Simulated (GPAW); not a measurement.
# A GW chain in GPAW: Bi2Te2Se (R-3m), part 2 of 2

Wanted: ground state, empty states, screening and self-energy for Bi2Te2Se (R-3m).

GPAW 26.7.0; LDA and many-body steps on it, plane waves. Known limits of the many-body steps: not at the basis limit; model gap, bands may invert with spin-orbit coupling; no spin-orbit coupling.

So far. Step 2 (Ground state): The gap is direct, at Γ. Step 3 (Empty states on the mesh, 4×4×4 mesh, 586 bands): On this mesh the gap is 0.344 eV.

### 4. Screening and self-energy, 4×4×4 mesh, 267 bands, screening to 78 eV

Now the one-shot GW correction: screening in the RPA, then the self-energy of the levels asked for.

This step: G0W0 on LDA, plane waves, PAW.

Input file run.py:

```python
import json
import numpy as np
from gpaw.mpi import world
from gpaw.response.g0w0 import G0W0

gw = G0W0('full.gpw',
    filename='gw',
    kpts=[0],
    bands=(22, 26),
    ecut=78,
    nbands=267,
    integrate_gamma='WS',
    ppa=True)
gw.calculate()
res = {mode: {k: v for k, v in r.items() if k != 'sigma_eskwn'}
       for mode, r in gw.all_results.items()}

if world.rank == 0:
    with open('result.json', 'w') as f:
        json.dump(res, f, default=lambda x: x.tolist())
```

Command:

```bash
> mpirun -n 8 gpaw python run.py
```

Numbers of over 12 decimals in the logs are rounded to 6 here.

What it wrote:

```text
Using integrator: PointIntegrator
FrequencyGridDescriptor(from 0.000+0.000j to 0.000+27.211j eV, 2 points)
Nonperiodic BCs:  [False False False]
Using integrator: PointIntegrator
FrequencyGridDescriptor(from 0.000+0.000j to 0.000+27.211j eV, 2 points)
Nonperiodic BCs:  [False False False]
  ___  _ _ _
 |   || | | |
 | | || | | |
 |__ ||_____|
 |___|

BZ k-points: Symmetries present (total): 12

  [... matrices ...]
64 k-points: 4 x 4 x 4 Monkhorst-Pack grid + [1/8,1/8,1/8]
13 k-points in the irreducible part of the Brillouin zone
       k-points in crystal coordinates                weights
   0:     0.00000000    0.00000000    0.00000000          1/64
   1:     0.25000000    0.00000000   -0.25000000          6/64
   2:     0.25000000    0.00000000    0.00000000          6/64
   3:     0.25000000    0.25000000   -0.25000000          6/64
   4:     0.25000000    0.25000000    0.00000000          6/64
   5:     0.25000000    0.25000000    0.25000000          2/64
   6:     0.50000000    0.00000000    0.00000000          3/64
   7:     0.50000000    0.25000000   -0.25000000          6/64
   8:     0.50000000    0.25000000    0.00000000         12/64
   9:     0.50000000    0.25000000    0.25000000          6/64
          ...
  12:     0.50000000    0.50000000    0.50000000          1/64

Distributing spins, k-points and bands (1 x 1 x 4) over 8 processes
Number of blocks: 1

Quasi particle states:
k-points (IBZ indices): [0]
Band range: (22, 26)
  [... matrices ...]
Computational parameters:
Plane wave cut-off: 78 eV
Number of bands: 267
Coulomb cutoff: None
Broadening: 0.1 eV

fxc modes: GW
Kernel: RPA
Using Godby-Needs plasmon-pole approximation:
  Fitting energy: i*E0, E0 = 1.000 Hartree
Summing all q:

Calculating screened Coulomb potential
No Coulomb truncation
FrequencyGridDescriptor(from 0.000+0.000j to 0.000+27.211j eV, 2 points)
Removing empty qpoint cache files...

Calculating chi0 body with:
    Ground state adapter containing:
    Number of spins: 1
    Number of kpoints: 64
    Number of irreducible kpoints: 13
    Number of completely occupied states: 24
    Number of partially occupied states: 24
    Occupied states memory: 57.6650390625 M / cpu

    Linear response parametrization:
    q_c: [0.0, 0.0, 0.0]
    Number of frequency points: 2
    Planewave cutoff: 78.0
    Number of bands: 267
    Number of planewaves: 261
    Broadening (eta): 1e-06
    comm.size: 8
    kncomm.size: 8
    blockcomm.size: 1

    Memory estimate of potentially large arrays:
        chi0_wGG: 2.078888 M / cpu
Integrating chi0 body.

Symmetries of q_c:
    Direct symmetries (Uq -> q): 12
    Indirect symmetries (TUq -> q): 0
In total 12 allowed symmetries.

  [... matrices ...]
13 groups of equivalent kpoints. 79.6875% reduction.

Integral kind: response function
Integrating chi0 head and wings.

Symmetries of q_c:
    Direct symmetries (Uq -> q): 12
    Indirect symmetries (TUq -> q): 0
In total 12 allowed symmetries.

  [... matrices ...]
13 groups of equivalent kpoints. 79.6875% reduction.

Integral kind: response function wings

Calculating chi0 body with:
    Ground state adapter containing:
    Number of spins: 1
    Number of kpoints: 64
    Number of irreducible kpoints: 13
    Number of completely occupied states: 24
    Number of partially occupied states: 24
    Occupied states memory: 57.6650390625 M / cpu

[... the further q-points ...]

Results:
f:      Occupation numbers
eps:     KS-eigenvalues [eV]
vxc:     KS vxc [eV]
exx:     Exact exchange [eV]
sigma:   Self-energies [eV]
dsigma:  Self-energy derivatives
Z:       Renormalization factors
qp:      QP-energies [eV]

k-point 0 (0): (0.000, 0.000, 0.000)                GW
band       f     eps     vxc     exx   sigma  dsigma       Z      qp
                                                                   GW
  22   1.000   3.964 -14.485 -15.738   1.277  -0.296   0.771   3.982
  23   1.000   4.582 -14.694 -14.947   0.514  -0.286   0.778   4.786
  24   0.000   4.926 -13.018  -9.746  -2.678  -0.261   0.793   5.398
  25   0.000   5.918 -13.447 -10.079  -2.810  -0.271   0.787   6.358
```

The job ended after 23 min (8 MPI ranks of Intel Xeon Platinum 8259CL at 2.50GHz (Skylake/Cascade Lake), shared host; peak memory 8.9 GiB; 3.1 h of CPU time).

Numbers from this step:

```yaml
g0w0_gap_on_the_points_computed: 0.6120 eV
least_direct_g0w0_gap_on_the_computed_points: 0.6120 eV
z_at_the_valence_top: 0.7776
z_at_the_conduction_bottom: 0.7932
starting_gap_on_the_mesh: 0.3440 eV
k_of_the_valence_top: 0, 0, 0
k_of_the_conduction_bottom: 0, 0, 0
```

The gap on the mesh goes from 0.34 eV to 0.61 eV, a correction of +0.27 eV.

Limits: finite bands, cutoff and mesh; model gap, bands may invert with spin-orbit coupling; no spin-orbit coupling. v1 is the top filled band, c1 the lowest empty one. The levels before and after the correction (eV, zero at the valence-band top of each column):

```tsv
	conduction bottom	valence top
Kohn-Sham	0.34	0.00
G0W0	0.61	0.00
```

```tsv
	level	energy (eV)
Kohn-Sham	Γ v2	-0.618
Kohn-Sham	Γ v1	0.000
Kohn-Sham	Γ c1	0.344
Kohn-Sham	Γ c2	1.336
G0W0	Γ v2	-0.803
G0W0	Γ v1	0.000
G0W0	Γ c1	0.612
G0W0	Γ c2	1.572
```

### 5. Where the time went

Times are wall times on 8 MPI ranks of Intel Xeon Platinum 8259CL at 2.50GHz (Skylake/Cascade Lake), shared host, good to a factor of about two.

```tsv
step	time	share	memory (GiB)
ground state	47 s	3 %	2.8
empty states on the mesh	2 min	8 %	10
screening and self-energy	23 min	89 %	8.9
```

### 6. Results

| Item | Value |
| --- | --- |
| LDA gap | 0.34 eV, direct |
| G0W0 gap on the mesh | 0.61 eV |
| GW settings | 4×4×4 mesh, 267 bands, screening to 78 eV, Godby-Needs plasmon pole |
| known limits | not at the basis limit; model gap, bands may invert with spin-orbit coupling; no spin-orbit coupling |

**Reading.** G0W0 moves the gap on the mesh from 0.34 eV to 0.61 eV (+0.27 eV), with Z of 0.78 and 0.79 at the edges. Only 1 of the mesh's irreducible points was corrected, so a valley elsewhere could overtake. The dearest step here is «screening and self-energy». Against experiment, by G0W0@LDA: the gap of 0.61 eV lies +0.31 eV from the measured 300 meV (optical, 295 K, 2012); the gap of 0.61 eV lies +0.33 eV from the measured 285 meV (optical, 295 K, 2012); the direct gap of 0.61 eV lies +0.35 eV from the measured 0.26 eV (direct, 300 K, 2015). An exciton line or allowed optical edge lies below the quasiparticle gap by the binding energy; a forbidden edge can push the onset above it. The calculation has static nuclei and no excitons; a measured gap holds zero-point and thermal motion, which mostly lowers it. With atoms this heavy the missing spin-orbit coupling can matter too. Bands and cutoff are finite, so the gap is not at the basis limit. The miss can reach some tenths of an eV and take either sign; the mesh is an error of its own. These stock PAW sets were not made for GW; the filled d or f shell of Se and Te lies in the frozen core, which bears on start and correction. In the G0W0 run levels were corrected at 1 k point alone, so a gap called «on the mesh» is the least over those, and an edge elsewhere would be missed. Where an edge is built on 6p states of lead, bismuth or thallium, scalar-relativistic gaps usually stand too wide, by a few tenths to over one eV. With atoms this heavy and so narrow a gap, spin-orbit coupling can invert the bands. These scalar-relativistic gaps are then model values, not to be set against experiment, and a spin-orbit change taken from DFT can't simply be added.

[Paths, hosts, dates, memory and timing lines, banners, echoed tables and standing remarks are left out of the program output.]

[Logs are printed without paths, hosts, clocks, repeated set-up lines and the standing remarks that a program may print on its own settings, such as how far it seeks lower states.]

[Runs of the session that timed out or met a known fault of the program may be left out.]

[Hosts, paths, dates, database ids (printed as entryN), source tags and the programs' standing remarks are cut or masked in the printed files.]
